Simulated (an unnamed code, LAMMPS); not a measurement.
# Liquid 68SiO2-14MgO-18Li2O (mol %) at 2000 K (160 atoms): cost and accuracy of settings

Aim: see how far forces, energy, pressure and gap of liquid 68SiO2-14MgO-18Li2O (mol %) at 2000 K (160 atoms) move when the settings change, and what each change costs. A setting counts as converged where the r.m.s. difference of forces stays under 1 % of the r.m.s. force.

Program: the unnamed code. Level of theory: Kohn-Sham DFT, PBE, PAW (set soft_2), plane waves. Results are calculated unless marked as measured.

Most raw output is cut from this account.

### 1. The starting structure

The cell holds 160 atoms: 38 Si, 8 Mg, 20 Li and 94 O. Its edges and angles: a = 12.739 Å, b = 12.739 Å, c = 12.739 Å, α = 90.0°, β = 90.0°, γ = 90.0°. 160 atoms (38 Si, 8 Mg, 20 Li, 94 O) placed at random at 2.33 g/cm³, melted at 4000 K for 10 ps at fixed volume with the Morse and Coulomb pair potential with partial charges (Pedone, Malavasi, Menziani, Cormack and Segre, J. Phys. Chem. B 110, 11780 (2006)). Snapshot at the end of a hold of 10 ps at 2000 K and fixed volume.

Limits known from the start: The network of bonds at the start is that of the classical potential that made the cell, and needn't be the one that DFT or experiment would give. Only the Γ point is sampled, in a cell whose shortest periodic width is 13 Å.

### 2. The classical run that made the cell

A classical potential supplies the starting structure, since it reaches far longer times than DFT.

This step: classical MD, Morse and Coulomb pair potential with partial charges (Pedone, Malavasi, Menziani, Cormack and Segre, J. Phys. Chem. B 110, 11780 (2006)) (LAMMPS 22 Jul 2025 - Update 4).

The input, in.lmp:

```
# melt-quench of Si38Mg8Li20O94
units metal
atom_style charge
boundary p p p
region box block 0 12.7388 0 12.7388 0 12.7388
create_box 4 box
mass 1 28.0850   # Si
mass 2 24.3050   # Mg
mass 3 6.9400   # Li
mass 4 15.9990   # O
create_atoms 1 random 38 581928 NULL overlap 1.5 maxtry 2000
create_atoms 2 random 8 581935 NULL overlap 1.5 maxtry 2000
create_atoms 3 random 20 581942 NULL overlap 1.5 maxtry 2000
create_atoms 4 random 94 581949 NULL overlap 1.5 maxtry 2000
pair_style hybrid/overlay pedone 5.5 coul/long 8.0
pair_coeff * * coul/long
pair_coeff 1 4 pedone 0.340554 2.006700 2.100000 1   # Si-O
pair_coeff 2 4 pedone 0.038908 2.281000 2.586153 5   # Mg-O
pair_coeff 3 4 pedone 0.001114 3.429506 2.681360 1   # Li-O
pair_coeff 4 4 pedone 0.042395 1.379316 3.618701 22   # O-O
set type 1 charge 2.4
set type 2 charge 1.2
set type 3 charge 0.6
set type 4 charge -1.2
kspace_style pppm 1.0e-4
neigh_modify delay 0 every 1 check yes
thermo_style custom step time temp pe press density
thermo_modify norm yes
timestep 0.002
thermo 100
min_style cg
minimize 1e-4 1e-4 200 2000
reset_timestep 0
velocity all create 4000 581929 mom yes dist gaussian
# [... 14 lines left out ...]
compute msd all msd com yes
thermo 1250
fix md all nvt temp 2000 2000 0.2
run 5000 post no
print "== T2000: mean square displacement over the hold $(c_msd[4]:%.2f) A^2"
unfix md
uncompute msd
write_dump all custom T2000.dump id type xs ys zs modify sort id
```

Launch:

```sh
lmp -in in.lmp -log none -nocite
```

### 3. Plane-wave single point

This run is the reference for what follows, at a cutoff of 420 eV.

The input, input.yaml:

```yaml
crystal:
  lattice:
    - [12.7388, 0.0, 0.0]
    - [0.0, 12.7388, 0.0]
    - [0.0, 0.0, 12.7388]
  atoms:
    - { symbol: Si, position: [0.86568, 0.26764, 0.74696] }
    - { symbol: Si, position: [0.73179, 0.68702, 0.71876] }
    - { symbol: Si, position: [0.19819, 0.86583, 0.84333] }
    - { symbol: Si, position: [0.48158, 0.99413, 0.28666] }
    - { symbol: Si, position: [0.39103, 0.24064, 0.65127] }
    - { symbol: Si, position: [0.84449, 0.9134, 0.90476] }
    - { symbol: Si, position: [0.62171, 0.78407, 0.50244] }
    - { symbol: Si, position: [0.53191, 0.23688, 0.8436] }
    - { symbol: Si, position: [0.7206, 0.07106, 0.78033] }
    - { symbol: Si, position: [0.09508, 0.52511, 0.16083] }
    - { symbol: Si, position: [0.42932, 0.84854, 0.7452] }
    - { symbol: Si, position: [0.17138, 0.24337, 0.33211] }
    - { symbol: Si, position: [0.86503, 0.6267, 0.93081] }
    - { symbol: Si, position: [0.86457, 0.05444, 0.38152] }
    - { symbol: Si, position: [0.13133, 0.06617, 0.16873] }
    - { symbol: Si, position: [0.5822, 0.23163, 0.49342] }
    - { symbol: Si, position: [0.96712, 0.63927, 0.31181] }
    - { symbol: Si, position: [0.04992, 0.03414, 0.9611] }
    - { symbol: Si, position: [0.36468, 0.04111, 0.09395] }
    - { symbol: Si, position: [0.65886, 0.42434, 0.70519] }
    - { symbol: Si, position: [0.34877, 0.486, 0.12027] }
    - { symbol: Si, position: [0.45686, 0.26636, 0.06277] }
    - { symbol: Si, position: [0.07902, 0.72236, 0.0101] }
    - { symbol: Si, position: [0.84114, 0.2789, 0.49204] }
    - { symbol: Si, position: [0.67041, 0.48864, 0.05205] }
    - { symbol: Si, position: [0.55862, 0.52359, 0.53047] }
    - { symbol: Si, position: [0.01253, 0.90921, 0.69044] }
    - { symbol: Si, position: [0.47721, 0.62276, 0.94603] }
    - { symbol: Si, position: [0.59639, 0.78529, 0.26214] }
    - { symbol: Si, position: [0.5765, 0.20696, 0.27174] }
    - { symbol: Si, position: [0.15163, 0.44919, 0.45634] }
    - { symbol: Si, position: [0.13924, 0.19105, 0.83556] }
    [... 122 atom lines left out ...]
    - { symbol: O, position: [0.82754, 0.15253, 0.79207] }
    - { symbol: O, position: [0.57536, 0.34752, 0.76199] }
    - { symbol: O, position: [0.66336, 0.07502, 0.12251] }
    - { symbol: O, position: [0.7552, 0.97486, 0.86115] }
    - { symbol: O, position: [0.13725, 0.94413, 0.91308] }
    - { symbol: O, position: [0.77421, 0.3512, 0.7189] }
kpoints:
  mp_grid: { grid: [1, 1, 1] }
hamiltonian:
  xc: pbe
scf:
  occupations: { method: fixed }
output:
  forces: true
  stress: true
  populations: true
  dos:
    method: { smearing: { sigma: 0.15 } }
    de: 0.1
    projected: { site_lists: { Li: [Li], Mg: [Mg], O: [O], Si: [Si] } }
  eigenvalues: true
  write_density: true
  write_potential: true
  volumetric_format: npy
  elf: true
```

Launch:

```sh
dft run input.yaml --threads 8 --pin off --max-ram 15872MiB --backend cpu --events-out ev --progress --plain --runs-dir out
```

Elapsed: 15 s, on 8 threads of Intel Xeon 6975P-C (Granite Rapids), shared host; peak memory 3.4 GiB; 1.8 min of CPU time.

The run gave:

* free energy: -97104.4237 eV
* free energy per atom: -606.9026 eV/atom
* SCF cycles: 11
* pressure: 6.062 GPa
* r.m.s. force component: 2.975 eV/Å
* longest force: 14.69 eV/Å
* Fermi energy: 4.05 eV
* gap (highest filled to lowest empty level): 1.619 eV
* spilling of the projection: 0.01256

The r.m.s. force component of 3.0 eV/Å and the pressure of 6.1 GPa set the scale for the differences below.

### 4. Support functions low

The cell is solved in localised support functions.

This step: Kohn-Sham DFT, PBE, PAW (set soft_2), localised support functions (low) (unnamed code).

input.yaml, the sections that differ from step 3:

```yaml
scf:
  occupations: { method: fixed }
  eigensolver: { kind: { support_functions: { accuracy: low } } }
  max_iter: 150
output:
  forces: true
  stress: true
  populations: true
  dos:
    method: { smearing: { sigma: 0.1 } }
    de: 0.1
    projected: { site_lists: { Li: [Li], Mg: [Mg], O: [O], Si: [Si] } }
  eigenvalues: true
# crystal, kpoints, hamiltonian: as in step 3
```

It took 69 s on 8 threads; peak memory 4.7 GiB; 8.8 min of CPU time.

The program notes that the band table was not solved further than the SCF left it and it switched symmetry off.

Keys that differ from the reference: support_functions.accuracy = "low" and scf.max_iter = 150.

Forces differ from the reference by 0.82 meV/Å r.m.s., 0.028 % of their size, well within a tolerance of 1 %; the energy by -4.3 meV/atom. It took 69 s and 14 cycles; the reference's time can't be set against it, since the two runs asked for unlike analyses.

### 5. Own harder PAW set (930 eV)

The potentials are swapped, which tests an error that a higher cutoff doesn't remove. Both sets freeze the same number of core electrons. Besides, the cutoff goes from 420 to 930 eV.

This step: Kohn-Sham DFT, PBE, PAW (dft set), plane waves (unnamed code).

input.yaml, the sections that differ from step 4:

```yaml
hamiltonian:
  xc: pbe
  pseudopotentials: { kind: paw, source: dft }
scf:
  occupations: { method: fixed }
output:
  forces: true
  stress: true
  populations: intrinsic
  dos:
    method: { smearing: { sigma: 0.1 } }
    de: 0.1
    projected: { site_lists: { Li: [Li], Mg: [Mg], O: [O], Si: [Si] } }
  eigenvalues: true
# crystal, kpoints: as in step 4
```

Elapsed: 52 s, on 8 threads; peak memory 10 GiB.

Keys that differ from the reference: hamiltonian.pseudopotentials.kind = "paw" and hamiltonian.pseudopotentials.source = "dft".

Forces differ from the reference by 13 meV/Å r.m.s., 0.43 % of their size; the pressure by -0.062 GPa. It took 52 s and 14 cycles; the reference's time can't be set against it, since the two runs asked for unlike analyses.

### 6. R2SCAN+rVV10 (500 eV)

The model changes to r2SCAN+rVV10: the semilocal functional is swapped along with the treatment of dispersion, so the differences belong to both. Besides, the cutoff goes from 420 to 500 eV.

This step: Kohn-Sham DFT, r2SCAN+rVV10, PAW (set soft_2), plane waves (unnamed code).

input.yaml, the sections that differ from step 5:

```yaml
hamiltonian:
  xc: r2scan
  dispersion: rvv10
output:
  forces: true
  stress: true
  populations: true
  dos:
    method: { smearing: { sigma: 0.08 } }
    de: 0.1
    projected: { site_lists: { Li: [Li], Mg: [Mg], O: [O], Si: [Si] } }
  eigenvalues: true
# crystal, kpoints, scf: as in step 5
```

Elapsed: 83 s, on 8 threads; peak memory 8.2 GiB; 11 min of CPU time.

Keys that differ from the reference: hamiltonian.dispersion = "rvv10" and hamiltonian.xc = "r2scan".

Forces differ from the reference by 150 meV/Å r.m.s., 5.0 % of their size; the pressure by -4.9 GPa and the gap by +0.46 eV. It took 83 s and 11 cycles; the reference's time can't be set against it, since the two runs asked for unlike analyses.

### 7. Cutoff 200 eV

The basis is cut, and this run measures the price in accuracy. It goes from 420 to 200 eV.

This step: Kohn-Sham DFT, PBE, PAW (set soft_2), plane waves (unnamed code).

input.yaml, the sections that differ from step 6:

```yaml
hamiltonian:
  xc: pbe
output:
  forces: true
  stress: true
  populations: intrinsic
  dos:
    method: { smearing: { sigma: 0.1 } }
    de: 0.1
    projected: { site_lists: { Li: [Li], Mg: [Mg], O: [O], Si: [Si] } }
  eigenvalues: true
basis:
  ecutwfc: "200 eV"
# crystal, kpoints, scf: as in step 6
```

Wall time 7.1 s (8 threads); peak memory 1.5 GiB.

The program notes that the cutoff lies under the one recommended for these potentials.

Forces differ from the reference by 482 meV/Å r.m.s., 16 % of their size, far over a tolerance of 1 %; the energy by +4085 meV/atom, the pressure by +0.90 GPa and the gap by -0.16 eV. The setting is coarser than the default on purpose.

### 8. What each setting buys

Differences are against the plane-wave reference (Kohn-Sham DFT, PBE, PAW (set soft_2), plane waves), whose r.m.s. force component is 2.98 eV/Å. Energies are set beside the reference only for runs with its functional, potentials and electron count. The program adds a Pulay correction for the finite basis to its stress, so pressure follows the cutoff otherwise than in a code without one. Times are for 8 threads of Intel Xeon 6975P-C (Granite Rapids), shared host. The reference's time includes ELF and grids, which some other runs skip.

```tsv
run	Δ force, r.m.s. (meV/Å)	share of r.m.s. force (%)	Δ energy (meV/atom)	Δ pressure (GPa)	Δ gap (eV)	cycles	time	host memory (GiB)
reference	-	-	-	-	-	11	15 s	3.4
support functions low	0.817	0.0275	-4.32	0.0056	0.001	14	69 s	4.7
own harder PAW set (930 eV)	12.7	0.428	-	-0.0625	8.0e-4	14	52 s	10
r2SCAN+rVV10 (500 eV)	150	5.04	-	-4.90	0.456	11	83 s	8.2
cutoff 200 eV	482	16.2	4085	0.904	-0.162	12	7.1 s	1.5
```

### 9. What the reference run shows

The comparisons rest on this run, so its electronic structure is set out here.

Length of the force by element:

```tsv
element	coordination	atoms	mean length of the force (eV/Å)	spread	least	most
Li	all	20	1.37	0.670	0.468	2.98
Mg	all	8	2.14	0.538	1.07	2.78
O	all	94	3.90	2.71	0.399	14.7
Si	all	38	6.69	2.99	1.00	14.1
```

Löwdin charges by element (they lack the spilled electrons, 0.067 e an atom on average):

```tsv
element	coordination	atoms	mean charge (e)	spread	least	most
Li	all	20	0.782	0.0173	0.741	0.811
Mg	all	8	1.63	0.0161	1.59	1.65
O	all	94	-0.881	0.105	-1.09	-0.741
Si	all	38	1.71	0.0557	1.60	1.84
```

States in the cell by windows of 1 eV, zero at the Fermi level; the larger projections on atomic orbitals stand beside the total:

```tsv
from (eV)	to (eV)	total	O p	Si p
-10	-9	17.0	11.8	1.5
-9	-8	29.1	21.2	3.9
-8	-7	29.1	21.8	5.1
-7	-6	40.0	31.4	5.6
-6	-5	71.5	59.3	6.4
-5	-4	78.3	68.3	4.7
-4	-3	93.6	85.3	3.3
-3	-2	85.7	80.1	2.1
-2	-1	66.4	62.8	1.3
-1	0	32.9	31.3	0.6
0	1	3.0	2.8	0.1
1	2	2.0	0.3	0.0
2	3	6.3	0.8	0.5
3	4	15.9	2.0	2.3
4	5	25.5	3.2	5.4
```

With fixed occupations the program's Fermi level is the highest filled level; weight inside the gap is the broadening of levels at its edges.

Between -26 and -10 eV lie 205 more states.

The stored curve holds about 752 of the 856 electrons; the rest, give or take the few that broadening carries across the Fermi level, lie in deeper levels below its range.

The levels nearest the highest filled one (over half full), pooled over k-points and spins:

```tsv
level less the highest filled one (eV)	occupation
-0.511	2
-0.375	2
-0.268	2
-0.0837	2
-0.0256	2
0	2
1.62	0
2.22	0
2.67	0
2.77	0
3.06	0
3.33	0
```

Valence density in the bc plane at fractional x = 0.399, with atoms of Si and Mg and Li and O within 0.2 Å of it. It is the smooth field of the valence electrons, not physical close to the nuclei.

Ten steps, logarithmic in the rise over the least value, from '0' (0 e/Å³) to '9' (20 e/Å³), each cell a mean:
```
101122100000000000012221122210012221
000000000000000000011111111110000011
000000000000000000123321000000000011
000001111000000001356631000000111100
000012332100000000256631111111222100
121013443100000000123322245432111110
242012332111100000111012467642123321
110001221112110000122212356532235653
100011211111100001343211112211136764
000001112221100001233210000000124442
000000011221000000111100000011112210
000000000110000000000000000122211110
100000000000000000000000000122111332
410000000000365200000000000011123566
420000000001699610001210001000013576
210000000001366310015751011000001344
110000000000001123213530111000000111
442100000000001356531000011000000012
775200000000001367631000000000000025
665200000000001234321000000000000024
333110000011232222221100001464100112
212332211123566421245531003898323443
323465321123566421357752101575236764
212455321112233111245542111110125664
```
Columns run along b (12.7 Å), rows up along c (12.7 Å). Atoms in or near the plane, at fractional coordinates: Si at (0.24, 0.65), Si at (0.87, 0.49), Si at (0.60, 0.72), Mg at (0.38, 0.38), Mg at (0.78, 0.09), Li at (0.59, 0.34), O at (0.92, 0.65), O at (0.48, 0.24), O at (0.73, 0.71), O at (0.57, 0.05), O at (0.93, 0.04), O at (0.96, 0.40), O at (0.02, 0.21).

ELF in the bc plane at fractional x = 0.399, with atoms of Si and Mg and Li and O within 0.2 Å of it. It is the smooth field of the valence electrons, not physical close to the nuclei.

Ten even steps from '0' (0.02 × 1e-1) to '9' (9.80 × 1e-1), each cell a mean:
```
212576410111012100135541357751036764
000111000121000000012221356630000100
000000000000000003567752112100000001
000013443100000026886774000001221000
000157887410000014777773124322332110
131057887410110001356632577763111110
142013566323431000111115874684135652
300011222135442002454313787873377677
510234411112221015777631256520377578
200233323442100025787641000000157876
000011113554100002455420001233235531
000000002332100000000000013444211221
531000000000000000000000012333112676
862000000000133100000000000012126877
862000001110333300001310000000137867
520000002320133101006980122100015777
221000001331001367622530455420001222
776300000110015887874001454310000136
668720000000014775775100122100000268
778620000000001478752000000000000157
665211101123565323223331000232001113
202576542257877741478875102323137775
525877764257877742785686100232178568
425788752123577511577773124310278777
```
Columns run along b (12.7 Å), rows up along c (12.7 Å). Atoms in or near the plane, at fractional coordinates: Si at (0.24, 0.65), Si at (0.87, 0.49), Si at (0.60, 0.72), Mg at (0.38, 0.38), Mg at (0.78, 0.09), Li at (0.59, 0.34), O at (0.92, 0.65), O at (0.48, 0.24), O at (0.73, 0.71), O at (0.57, 0.05), O at (0.93, 0.04), O at (0.96, 0.40), O at (0.02, 0.21).

Mean Löwdin charges: Li +0.78, Mg +1.63, O -0.88, Si +1.71 e (they miss 1.3 % of the electrons, so they add up to more than the cell's charge).

### 10. Structure statistics

Bonds and neighbours are counted at the geometry of the runs.

Density 2.33 g/cm³, 12.92 Å³ an atom.

Pair distribution functions g(r), in bins of 0.2 Å:

```tsv
r (Å)	total	O-O	O-Si	O-Li	O-Mg	Si-Si	Si-Li
1.30	0.03	0.00	0.12	0.00	0.00	0.00	0.00
1.50	1.83	0.00	6.54	0.00	0.00	0.00	0.00
1.70	1.68	0.00	5.79	0.45	0.00	0.00	0.00
1.90	0.66	0.00	0.74	1.92	2.62	0.00	0.00
2.10	0.55	0.04	0.11	1.60	3.92	0.00	0.00
2.30	0.56	0.41	0.04	1.67	1.23	0.00	0.38
2.50	1.21	2.71	0.00	1.14	0.51	0.00	0.67
2.70	1.13	2.38	0.12	0.72	0.29	0.45	1.06
2.90	0.86	1.29	0.16	0.57	0.40	1.21	2.04
3.10	0.71	0.76	0.31	0.55	0.11	2.83	1.23
3.30	0.95	0.87	0.65	0.80	0.71	2.01	1.19
3.50	0.89	0.75	1.09	0.75	0.53	0.38	1.16
3.70	1.00	0.83	1.42	0.86	0.87	0.32	0.88
3.90	1.17	0.83	1.53	1.34	1.58	0.75	0.92
4.10	1.13	0.71	1.73	1.24	1.42	0.82	0.84
4.30	1.20	0.88	1.78	1.36	1.35	0.87	0.76
4.50	0.99	0.83	0.97	1.08	1.61	1.52	0.91
4.70	1.00	1.13	0.82	0.89	0.90	1.86	0.93
4.90	1.07	1.33	0.72	1.19	0.96	1.04	1.40
5.10	0.98	1.29	0.67	1.05	0.47	0.97	1.04
5.30	1.00	1.11	0.83	0.76	0.97	1.05	1.57
5.50	0.90	1.06	0.82	0.84	0.91	0.57	1.11
5.70	0.85	0.82	0.75	0.98	0.88	1.12	0.84
5.90	0.94	0.83	1.05	1.08	0.91	0.69	0.87
6.10	1.03	0.93	1.03	1.13	1.20	0.94	1.23
6.30	1.03	1.00	1.11	1.06	0.99	0.57	1.09
```

Local excerpt of 16 atoms (numbers count through the whole input) about Mg41, one of the 8 Mg atoms; x, y, z are measured from there.

```tsv
atom	x	y	z	distance (Å)	Löwdin charge (e)	Fx	Fy	Fz (eV/Å)
Mg41	0.00	0.00	0.00	0.00	1.62	0.51	-1.82	-2.04
O92	0.43	-1.32	-1.59	2.11	-0.97	-0.56	1.46	-0.15
O134	-1.35	0.95	-1.33	2.12	-0.98	-0.95	-0.70	0.45
O144	2.17	-0.31	0.64	2.28	-1.01	-0.71	0.81	-0.47
O146	-1.90	-1.39	0.48	2.40	-0.98	0.67	7.76	0.74
O158	1.74	1.67	-0.81	2.55	-0.82	-6.80	3.89	-2.52
Li52	-1.38	2.36	0.29	2.75	0.77	0.68	0.26	0.24
Si6	2.88	0.89	-0.26	3.02	1.75	5.34	-5.72	-1.71
O137	-2.72	1.08	1.47	3.27	-1.05	-0.57	1.43	-1.67
O111	0.27	-1.39	3.00	3.31	-0.97	2.61	-0.18	-2.03
Si11	-2.41	0.06	-2.29	3.33	1.64	-0.07	0.99	0.17
Si28	-1.80	-2.82	0.27	3.35	1.71	-0.90	-11.48	-0.47
Mg42	2.27	-1.36	2.26	3.48	1.63	-0.32	-0.89	1.96
Mg46	-2.68	-0.78	2.16	3.53	1.64	-1.59	0.35	1.60
Si2	1.44	-2.00	-2.63	3.60	1.68	-4.27	-6.81	11.55
Si9	1.30	2.89	-1.84	3.67	1.79	1.86	3.74	2.80
```

### 11. Summary of results

```yaml
free_energy_per_atom: -606.9026 eV/atom
pressure: 6.062 GPa
r_m_s_force_component: 2.975 eV/Å
spacing_of_highest_filled_and_lowest_empty_level: 1.619 eV
wall_time_of_the_5_dft_runs: 3.8 min
```

No finished run tests a higher cutoff or a denser k-mesh on its own, so convergence there is open. Of the numerical variants, support functions low (0.028 %) stays within 1 % of the reference; cutoff 200 eV (16 %) lies over 1 %. Among the changes of functional, dispersion, potentials or spin set against this reference, r2SCAN+rVV10 (500 eV) moves the forces most, by 150 meV/Å r.m.s. (5.0 %). At 160 atoms the run with support functions low takes roughly 4.7 times the time of plane waves (whose run also made extra analyses, so the like-for-like ratio is larger), in 14 SCF cycles against 11. Differences between support functions and plane waves include what basis error the plane-wave run still has.

Between filled and empty levels lie 1.62 eV (at Γ alone); a semilocal functional tends to put such gaps too low. In a disordered cell it changes from sample to sample and from frame to frame.

What to keep in mind: The force components of 3.0 eV/Å r.m.s. reflect the temperature of the frame as well as the gap between the generating potential and DFT. The stress is far from hydrostatic: its diagonal is 4.0, 5.2, 9.0 GPa, compression counted positive. The pressure of 6.1 GPa is that of one thermal frame, in which the classical model's bond lengths enter as well as the volume, without the kinetic term.

[Logs are printed without paths, hosts, clocks, repeated set-up lines and the standing remarks that a program may print on its own settings, such as how far it seeks lower states.]

[Hosts, paths, dates, database ids (printed as entryN), source tags and the programs' standing remarks are cut or masked in the printed files.]
